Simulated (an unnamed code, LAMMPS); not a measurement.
**Relaxing a frame of liquid 50SiO2-23Al2O3-12ZnO-12Li2O-4CoO (mol %) from 3000 K (86 atoms)**

Wanted: the relaxed structure of a frame of liquid 50SiO2-23Al2O3-12ZnO-12Li2O-4CoO (mol %) from 3000 K (86 atoms) and its electronic structure.

Method: Kohn-Sham DFT, RPBE, PAW (set soft_2), plane waves, in the unnamed code.

Report form: the programs' logs are mostly left out.

### Step 1. Starting point

The cell holds 86 atoms: 13 Si, 12 Al, 3 Zn, 6 Li, 1 Co and 51 O. Its edges and angles: a = 10.255 Å, b = 10.255 Å, c = 10.255 Å, α = 90.0°, β = 90.0°, γ = 90.0°. 86 atoms (13 Si, 12 Al, 3 Zn, 6 Li, 1 Co, 51 O) placed at random at 2.77 g/cm³, melted at 4000 K for 10 ps at fixed volume with the Morse and Coulomb pair potential with partial charges (Pedone, Malavasi, Menziani, Cormack and Segre, J. Phys. Chem. B 110, 11780 (2006)). Snapshot at the end of a hold of 10 ps at 3000 K and fixed volume.

Before any run, some limits are plain. The starting topology of bonds comes from the classical model. Without a Hubbard term or exact exchange, open shells on Co are likely too delocalised. The Brillouin zone is sampled at Γ only, in a cell whose shortest periodic width is 10 Å.

### Step 2. How the cell was made

A classical potential supplies the starting structure, since it reaches far longer times than DFT.

This step: classical MD, Morse and Coulomb pair potential with partial charges (Pedone, Malavasi, Menziani, Cormack and Segre, J. Phys. Chem. B 110, 11780 (2006)) (LAMMPS 22 Jul 2025 - Update 4).

The input, in.lmp:

```
# melt-quench of Si13Al12Zn3Li6Co1O51
units metal
atom_style charge
boundary p p p
region box block 0 10.2548 0 10.2548 0 10.2548
create_box 6 box
mass 1 28.0850   # Si
mass 2 26.9815   # Al
mass 3 65.3800   # Zn
mass 4 6.9400   # Li
mass 5 58.9332   # Co
mass 6 15.9990   # O
create_atoms 1 random 13 529683 NULL overlap 1.5 maxtry 2000
create_atoms 2 random 12 529690 NULL overlap 1.5 maxtry 2000
create_atoms 3 random 3 529697 NULL overlap 1.5 maxtry 2000
create_atoms 4 random 6 529704 NULL overlap 1.5 maxtry 2000
create_atoms 5 random 1 529711 NULL overlap 1.5 maxtry 2000
create_atoms 6 random 51 529718 NULL overlap 1.5 maxtry 2000
pair_style hybrid/overlay pedone 5.5 coul/long 8.0
pair_coeff * * coul/long
pair_coeff 1 6 pedone 0.340554 2.006700 2.100000 1   # Si-O
pair_coeff 2 6 pedone 0.361581 1.900442 2.164818 0.9   # Al-O
pair_coeff 3 6 pedone 0.001221 3.150679 2.851850 1   # Zn-O
pair_coeff 4 6 pedone 0.001114 3.429506 2.681360 1   # Li-O
pair_coeff 5 6 pedone 0.012958 2.361272 2.756282 3   # Co-O
pair_coeff 6 6 pedone 0.042395 1.379316 3.618701 22   # O-O
set type 1 charge 2.4
set type 2 charge 1.8
set type 3 charge 1.2
set type 4 charge 0.6
set type 5 charge 1.2
set type 6 charge -1.2
kspace_style pppm 1.0e-4
neigh_modify delay 0 every 1 check yes
# [... 22 lines left out ...]
compute msd all msd com yes
thermo 1250
fix md all nvt temp 3000 3000 0.2
run 5000 post no
print "== T3000: mean square displacement over the hold $(c_msd[4]:%.2f) A^2"
unfix md
uncompute msd
write_dump all custom T3000.dump id type xs ys zs modify sort id
```

Command:

```
> lmp -in in.lmp -log none -nocite
```

### Step 3. Single point at the start

A single point comes first, to see the forces before anything moves.

The input, input.yaml:

```yaml
crystal:
  lattice:
    - [10.2548, 0.0, 0.0]
    - [0.0, 10.2548, 0.0]
    - [0.0, 0.0, 10.2548]
  atoms:
    - { symbol: Si, position: [0.79742, 0.20878, 0.77809] }
    - { symbol: Si, position: [0.6115, 0.578, 0.34508] }
    - { symbol: Si, position: [0.16517, 0.09696, 0.5041] }
    - { symbol: Si, position: [0.92937, 0.57099, 0.11051] }
    - { symbol: Si, position: [0.73821, 0.68978, 0.79732] }
    - { symbol: Si, position: [0.16968, 0.8763, 0.08122] }
    - { symbol: Si, position: [0.35441, 0.08077, 0.21935] }
    - { symbol: Si, position: [0.89968, 0.25923, 0.49313] }
[... 74 atom lines left out ...]
    - { symbol: O, position: [0.00116, 0.5568, 0.23488] }
    - { symbol: O, position: [0.43614, 0.27091, 0.80715] }
    - { symbol: O, position: [0.16919, 0.01674, 0.87115] }
    - { symbol: O, position: [0.50838, 0.51431, 0.25214] }
magnetization:
  spin_polarized: true
kpoints:
  mp_grid: { grid: [1, 1, 1] }
hamiltonian:
  xc: rpbe
scf:
  occupations: { method: gaussian, width: 0.025 }
output:
  forces: true
  stress: true
  populations: intrinsic
  dos:
    method: { smearing: { sigma: 0.1 } }
    de: 0.1
    projected: { site_lists: { Al: [Al], Co: [Co], Li: [Li], O: [O], Si: [Si] } }
  eigenvalues: true
```

Command:

```
> dft run input.yaml --threads 4 --pin off --max-ram 8192MiB --backend cpu --events-out ev --progress --plain --runs-dir out
```

It took 33 s on 4 threads of Intel Xeon 6975P-C (Granite Rapids), shared host; peak memory 2.3 GiB; 2.1 min of CPU time.

The program notes that the stability of the SCF solution was not settled.

Numbers from this run:

| Quantity | Value |
| --- | --- |
| free energy | -60202.6485 eV |
| free energy per atom | -700.0308 eV/atom |
| SCF cycles | 48 |
| pressure | 6.778 GPa |
| r.m.s. force component | 2.721 eV/Å |
| longest force | 10.9 eV/Å |
| Fermi energy | 5.462 eV |
| gap (highest filled to lowest empty level) | 0.0774 eV |
| total moment | 3 μB |
| absolute moment | 3.095 μB |

The r.m.s. force component of 2.7 eV/Å and the pressure of 6.8 GPa set the starting point.

Length of the force by element:

| element | coordination | atoms | mean length of the force (eV/Å) | spread | least | most |
| --- | --- | --- | --- | --- | --- | --- |
| Al | all | 12 | 4.09 | 1.78 | 0.938 | 6.48 |
| Co | all | 1 | 2.23 | 0 | 2.23 | 2.23 |
| Li | all | 6 | 0.914 | 0.519 | 0.232 | 1.92 |
| O | all | 51 | 3.85 | 2.36 | 0.881 | 10.3 |
| Si | all | 13 | 6.37 | 2.48 | 2.38 | 10.9 |
| Zn | all | 3 | 2.16 | 0.0641 | 2.07 | 2.21 |

### Step 4. Cell and atoms relaxed

Cell and atoms are freed together, to release stress as well as forces.

input.yaml, the sections that differ from step 3:

```yaml
output:
  forces: true
relax:
  f_tol: 0.05
  max_steps: 133
  cell: {}
# crystal, magnetization, kpoints, hamiltonian, scf: as in step 3
```

Elapsed: 12 min, on 4 threads; peak memory 2.4 GiB; 47 min of CPU time.

The steps of the relaxation (22 of 68):

| step | energy less that of the first step (eV) | largest force component (eV/Å) | pressure (GPa) | volume (Å³) |
| --- | --- | --- | --- | --- |
| 1 | 0.0000 | 9.9990 | 6.78 | 1078.40 |
| 4 | -33.5823 | 1.3768 | 0.76 | 1078.96 |
| 7 | -39.8611 | 0.9272 | -0.33 | 1110.55 |
| 11 | -41.9677 | 0.7188 | 0.20 | 1122.23 |
| 14 | -42.8448 | 0.4376 | 0.01 | 1123.69 |
| 17 | -43.5149 | 0.3571 | -0.03 | 1127.89 |
| 20 | -43.8179 | 0.2040 | 0.14 | 1132.20 |
| 23 | -43.8788 | 0.0808 | -0.03 | 1133.04 |
| 27 | -43.9441 | 0.1108 | 0.01 | 1128.46 |
| 30 | -44.0535 | 0.1589 | -0.03 | 1121.41 |
| 33 | -44.1539 | 0.2153 | 0.06 | 1118.95 |
| 36 | -44.3033 | 0.2836 | -0.09 | 1116.89 |
| 39 | -44.3541 | 0.6023 | 0.18 | 1120.49 |
| 42 | -44.4879 | 0.0876 | -0.05 | 1120.11 |
| 46 | -44.5510 | 0.1730 | -0.01 | 1120.73 |
| 49 | -44.5708 | 0.2246 | -0.07 | 1125.06 |
| 52 | -44.6401 | 0.2609 | -0.13 | 1130.58 |
| 55 | -44.7018 | 0.1083 | -0.06 | 1135.12 |
| 58 | -44.7145 | 0.0466 | -0.01 | 1136.01 |
| 62 | -45.2041 | 0.0850 | -0.11 | 1150.24 |
| 65 | -45.2076 | 0.0371 | 0.00 | 1154.34 |
| 68* | -45.2665 | 0.0361 | 0.04 | 1155.45 |

Relaxation steps marked * repeat the geometry before them on a plane-wave basis chosen anew for their cell, so energy and pressure can jump there. Other such steps can lie between the rows shown. Relaxation steps 31, 39, 47, 51, 61 were tried and not accepted.

| cell as run | before | after | change |
| --- | --- | --- | --- |
| a (Å) | 10.255 | 11.017 | +7.4 % |
| b (Å) | 10.255 | 9.817 | -4.3 % |
| c (Å) | 10.255 | 10.695 | +4.3 % |
| α (°) | 90.00 | 92.59 | +2.9 % |
| β (°) | 90.00 | 90.35 | +0.4 % |
| γ (°) | 90.00 | 90.77 | +0.9 % |
| volume (Å³/atom) | 12.54 | 13.44 | +7.1 % |

The atoms that moved most (Å, as changes of fractional coordinates times the final cell):

| atom | dx | dy | dz | length |
| --- | --- | --- | --- | --- |
| Li30 | -0.518 | -2.506 | -1.370 | 2.903 |
| Li32 | 0.884 | 1.137 | -1.778 | 2.288 |
| Li34 | -0.927 | 1.928 | 0.170 | 2.146 |
| O49 | 1.150 | -0.333 | -1.101 | 1.627 |
| Li31 | 1.523 | -0.406 | 0.315 | 1.608 |
| Li33 | -1.170 | -0.733 | 0.216 | 1.398 |
| Li29 | 0.866 | -0.631 | 0.888 | 1.392 |
| O44 | -0.359 | 0.827 | -0.983 | 1.333 |

The relaxation changed the energy by -526 meV/atom, and atoms moved by 0.90 Å r.m.s., 2.9 Å at most.

### Step 5. Distances and neighbours after relaxation

Bonds before and after, by the cutoffs listed below:

| pair | bonds before | bonds after | mean before (Å) | mean after (Å) | spread before (Å) | spread after (Å) |
| --- | --- | --- | --- | --- | --- | --- |
| O-Si | 52 | 52 | 1.666 | 1.649 | 0.150 | 0.038 |
| O-Al | 49 | 51 | 1.862 | 1.836 | 0.200 | 0.095 |
| O-Li | 19 | 19 | 2.203 | 2.043 | 0.201 | 0.164 |
| O-Zn | 7 | 9 | 2.043 | 1.958 | 0.189 | 0.108 |
| O-Co | 2 | 4 | 1.936 | 2.032 | 0.043 | 0.098 |

Density 2.59 g/cm³, 13.44 Å³ an atom.

Pair distribution functions g(r), in bins of 0.2 Å:

| r (Å) | total | O-O | O-Si | O-Al | O-Li | O-Zn | O-Co |
| --- | --- | --- | --- | --- | --- | --- | --- |
| 1.50 | 0.10 | 0.00 | 0.56 | 0.00 | 0.00 | 0.00 | 0.00 |
| 1.70 | 3.12 | 0.00 | 12.70 | 4.87 | 0.48 | 0.00 | 0.00 |
| 1.90 | 1.54 | 0.00 | 0.00 | 5.85 | 3.65 | 5.05 | 4.75 |
| 2.10 | 0.37 | 0.00 | 0.00 | 0.55 | 1.73 | 2.06 | 4.00 |
| 2.30 | 0.10 | 0.00 | 0.00 | 0.15 | 0.89 | 0.00 | 0.00 |
| 2.50 | 0.35 | 0.66 | 0.00 | 0.00 | 0.26 | 1.83 | 0.00 |
| 2.70 | 1.57 | 3.94 | 0.00 | 0.00 | 0.84 | 0.39 | 0.00 |
| 2.90 | 0.88 | 1.89 | 0.00 | 0.09 | 0.18 | 0.00 | 0.00 |
| 3.10 | 1.01 | 0.99 | 0.07 | 0.38 | 0.62 | 0.95 | 0.00 |
| 3.30 | 1.06 | 0.90 | 0.76 | 0.34 | 0.69 | 1.13 | 0.00 |
| 3.50 | 0.91 | 0.90 | 0.92 | 0.98 | 0.85 | 1.21 | 0.74 |
| 3.70 | 0.90 | 0.67 | 1.42 | 1.31 | 1.11 | 0.22 | 1.97 |
| 3.90 | 0.78 | 0.44 | 1.00 | 0.95 | 1.60 | 1.36 | 1.20 |
| 4.10 | 1.19 | 0.67 | 2.19 | 1.73 | 1.26 | 0.88 | 2.16 |
| 4.30 | 1.29 | 0.69 | 1.67 | 2.04 | 1.62 | 1.79 | 2.91 |
| 4.50 | 1.08 | 0.87 | 1.30 | 1.38 | 1.41 | 1.03 | 0.89 |
| 4.70 | 1.13 | 1.28 | 0.79 | 1.12 | 1.17 | 1.51 | 1.65 |

Bonds by pair of elements; cutoffs follow the first minimum of g(r), held within bounds set by covalent radii, and pairs that aren't listed don't count as bonded:

| pair A-B | cutoff (Å) | bonds | mean length (Å) | spread (Å) | shortest (Å) | B about A | A about B |
| --- | --- | --- | --- | --- | --- | --- | --- |
| O-Si | 2.12 | 52 | 1.65 | 0.038 | 1.59 | 1.02 | 4 |
| O-Al | 2.49 | 51 | 1.84 | 0.095 | 1.70 | 1 | 4.25 |
| O-Li | 2.48 | 19 | 2.04 | 0.164 | 1.78 | 0.373 | 3.17 |
| O-Zn | 2.33 | 9 | 1.96 | 0.108 | 1.82 | 0.176 | 3 |
| O-Co | 2.55 | 4 | 2.03 | 0.098 | 1.92 | 0.078 | 4 |

How many atoms have how many bonded neighbours:

| element | mean | 2 | 3 | 4 | 5 |
| --- | --- | --- | --- | --- | --- |
| Al | 4.25 | 0 | 0 | 9 | 3 |
| Co | 4 | 0 | 0 | 1 | 0 |
| Li | 3.17 | 0 | 5 | 1 | 0 |
| O | 2.65 | 19 | 31 | 1 | 0 |
| Si | 4 | 0 | 0 | 13 | 0 |
| Zn | 3 | 1 | 1 | 1 | 0 |

Bond angles, per cent of each kind in bins of 5°:

| angle (°) | O-Al-O | O-Si-O | Al-O-Si | O-Li-O | Al-O-Al |
| --- | --- | --- | --- | --- | --- |
| 65–70 | 0.0 | 0.0 | 0.0 | 4.8 | 0.0 |
| 70–75 | 0.0 | 0.0 | 0.0 | 0.0 | 0.0 |
| 75–80 | 2.4 | 0.0 | 0.0 | 0.0 | 0.0 |
| 80–85 | 5.9 | 0.0 | 0.0 | 9.5 | 0.0 |
| 85–90 | 3.6 | 0.0 | 4.0 | 4.8 | 0.0 |
| 90–95 | 10.7 | 1.3 | 0.0 | 4.8 | 20.0 |
| 95–100 | 7.1 | 1.3 | 4.0 | 14.3 | 0.0 |
| 100–105 | 14.3 | 15.4 | 0.0 | 0.0 | 0.0 |
| 105–110 | 16.7 | 37.2 | 0.0 | 9.5 | 0.0 |
| 110–115 | 15.5 | 30.8 | 4.0 | 9.5 | 15.0 |
| 115–120 | 5.9 | 12.8 | 8.0 | 0.0 | 0.0 |
| 120–125 | 3.6 | 1.3 | 16.0 | 19.0 | 20.0 |
| 125–130 | 2.4 | 0.0 | 16.0 | 0.0 | 10.0 |
| 130–135 | 3.6 | 0.0 | 12.0 | 9.5 | 0.0 |
| 135–140 | 2.4 | 0.0 | 12.0 | 0.0 | 15.0 |
| 140–145 | 2.4 | 0.0 | 4.0 | 4.8 | 10.0 |
| 145–150 | 0.0 | 0.0 | 8.0 | 4.8 | 0.0 |
| 150–155 | 0.0 | 0.0 | 0.0 | 0.0 | 5.0 |
| 155–160 | 1.2 | 0.0 | 8.0 | 4.8 | 5.0 |
| 160–165 | 1.2 | 0.0 | 0.0 | 0.0 | 0.0 |
| 165–170 | 0.0 | 0.0 | 0.0 | 0.0 | 0.0 |
| 170–175 | 0.0 | 0.0 | 4.0 | 0.0 | 0.0 |
| 175–180 | 1.2 | 0.0 | 0.0 | 0.0 | 0.0 |

Bond angles (no mean is given where the spread exceeds 20°):

| angle | count | mean (°) | spread (°) |
| --- | --- | --- | --- |
| O-Al-O | 84 | 108 | 18.1 |
| O-Si-O | 78 | 109 | 5 |
| Al-O-Si | 25 | 131 | 17.7 |
| O-Li-O | 21 | - | - |
| Al-O-Al | 20 | 124 | 19.8 |

Oxygen atoms by the number of network formers (Si, P, Ge, B, Al, As, Ga) bound to them:

| network formers bound to O | O atoms | per cent |
| --- | --- | --- |
| 0 | 0 | 0 |
| 1 | 6 | 11.8 |
| 2 | 38 | 74.5 |
| 3 | 7 | 13.7 |

Network units: each former by its oxygen neighbours and how many of them bridge to another former:

| former | O neighbours | bridging O | atoms |
| --- | --- | --- | --- |
| Si | 4 | 3 | 2 |
| Si | 4 | 4 | 11 |
| Al | 4 | 3 | 2 |
| Al | 4 | 4 | 7 |
| Al | 5 | 4 | 2 |
| Al | 5 | 5 | 1 |

Bond length by coordination (bonds to H left out):

| element | coordination | atoms | mean bond length (Å) |
| --- | --- | --- | --- |
| Al | 4 | 9 | 1.80 |
| Al | 5 | 3 | 1.91 |
| Li | 3 | 5 | 2.02 |
| Li | 4 | 1 | 2.13 |
| O | 2 | 19 | 1.67 |
| O | 3 | 31 | 1.85 |
| O | 4 | 1 | 2.05 |
| Zn | 2 | 1 | 1.83 |
| Zn | 3 | 1 | 1.96 |
| Zn | 4 | 1 | 2.02 |

Rings of the network by King's shortest-path rule, up to 12 atoms, one path for each pair of neighbours; H, halogens, alkali and alkaline-earth atoms are left out, and the last column divides by all other atoms, bonded or not:

| ring size (atoms) | rings | per network atom |
| --- | --- | --- |
| 4 | 6 | 0.075 |
| 6 | 10 | 0.125 |
| 8 | 17 | 0.212 |
| 10 | 23 | 0.288 |
| 12 | 19 | 0.238 |

Counting bonds as in the table, 75 % of Al atoms have 4, all Co atoms have 4, 83 % of Li atoms have 3 and 61 % of O atoms have 3 bonded neighbours. Counting bonds to Si and Al alone, not to Co and Zn, 74 % of the oxygens join two of these atoms and 12 % one; 14 % join three. The commonest Si unit has 4 oxygens, 4 of them shared with other formers (11 of 13 atoms). Rings of 10 atoms are the most common (31 % of those counted); sizes run from 4 to 12, where the search stops.

(Continued in part 2 of 2.)

[Logs are printed without paths, hosts, clocks, repeated set-up lines and the standing remarks that a program may print on its own settings, such as how far it seeks lower states.]

[Hosts, paths, dates, database ids (printed as entryN), source tags and the programs' standing remarks are cut or masked in the printed files.]
